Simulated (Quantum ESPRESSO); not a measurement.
## CaS (Oldhamite): vibrational entropy S against temperature, fitted and tested on a withheld row

The database entry behind the starting cell differs from later determinations by our own check (0.1 to 0.3 % short, probably kX units), so it need not match the best structure at ambient conditions.

System: CaS (Oldhamite), 1 Ca and 1 S in the cell, space group Fm-3m. Cell as run: a = 3.933, b = 3.933, c = 3.933 Å, angles 60.0, 60.0, 60.0°, 2 atoms. From the study “CaS (Oldhamite): interpolated phonons against the q mesh”.

Method: DFT LDA, scalar-relativistic, plane waves, PseudoDojo stringent norm-conserving pseudopotentials (Quantum ESPRESSO 7.5). Settings shared by all rows: cutoff 72 Ry, 8×8×8 k-mesh, fixed occupations, 4×4×4 q-mesh, acoustic sum rule “simple”, DOS mesh 14×14×14. The two densest meshes still part, so the bands between solved points are not converged. Each mesh is exact only on its own points: even meshes hold the zone-boundary points at one half, odd ones interpolate them. These are harmonic frequencies at zero temperature: anharmonic shifts and linewidths and thermal expansion are left out.

Harmonic thermodynamic functions per atom, summed over the density of states scaled to three modes an atom; melting is ignored.

The table, with one value held back:

```tsv
temperature (K)	vibrational entropy S (J/mol-atom/K)
0	0.00
50	1.18
100	6.58
200	18.41
300	27.27
400	33.98
500	39.33
600	43.76
700	47.53
800	50.81
900	53.72
1000	?
```

Q: What vibrational entropy S should the row at temperature = 1000 K hold? Fit a suitable law to the other rows.

**Law.** At high temperature the harmonic entropy is S = 3R [ln(T/θ₀) + 1] + b/T², with kθ₀ the geometric mean of ħω, so S − 3R ln T is a straight line in 1/T² (3R = 24.943 J/(mol K), T in K). Only rows from 300 K up are used. In symbols, S − 3R ln T = c0 + c1 (10⁴/T²), with vibrational entropy S in J/mol-atom/K.

**Fit.** Least squares on 7 rows: the means are 0.0413953 for 10⁴/T² and -115.673 for S − 3R ln T; the sums about the means are Sxx = 0.00744136 and Sxy = 0.0718936. So c1 = Sxy/Sxx = 9.6613 and c0 = -115.673 − c1 × 0.0413953 = -116.073.

```tsv
temperature (K)	10⁴/T²	S − 3R ln T	computed	fit	computed − fit
300	0.11111	-115.0017	27.27	27.272	-0.002
400	0.0625	-115.4675	33.98	33.978	0.002
500	0.04	-115.6835	39.33	39.327	0.003
600	0.027778	-115.8012	43.76	43.757	0.003
700	0.020408	-115.8762	47.53	47.530	0.000
800	0.015625	-115.9269	50.81	50.815	-0.005
900	0.012346	-115.9549	53.72	53.721	-0.001
```

The intercept is 3R (1 − ln θ₀), so θ₀ = exp(1 − c0/3R) = 285 K, or 198 cm⁻¹.

**Prediction.** At temperature = 1000 K, 10⁴/T² = 0.01, the fit gives S − 3R ln T = -115.9764, so the law predicts 56.327 J/mol-atom/K. The computed value is 56.32 J/mol-atom/K, within one unit of its last digit of the prediction. The row lies beyond the fitted rows, so this is an extrapolation.

Wall times in the study that this comes from, which may hold more runs than are used here (LDA, CaS, 2 atoms, k-mesh 8×8×8, cutoff 72 Ry), on shared hosts:

| program | run | q-mesh | hardware | wall time |
| --- | --- | --- | --- | --- |
| Quantum ESPRESSO's pw.x | SCF | – | 4 MPI ranks of AMD EPYC 9R45 (Zen 5) | 4.7 s |
| Quantum ESPRESSO's ph.x | phonons by linear response | 4×4×4 | 4 MPI ranks of AMD EPYC 9R45 (Zen 5) | 21 min |
| Quantum ESPRESSO's matdyn.x | phonon density of states | 4×4×4 | 1 thread of AMD EPYC 9R45 (Zen 5) | 2.3 s |

Each time is that of one step. Some steps read the files of earlier runs, which need not all be listed here.

[Host names and launcher messages were left out of these logs when they were recorded.]

[Logs are printed without paths, hosts, clocks, repeated set-up lines and the standing remarks that a program may print on its own settings, such as how far it seeks lower states.]

[Hosts, paths, dates, database ids (printed as entryN), source tags and the programs' standing remarks are cut or masked in the printed files.]
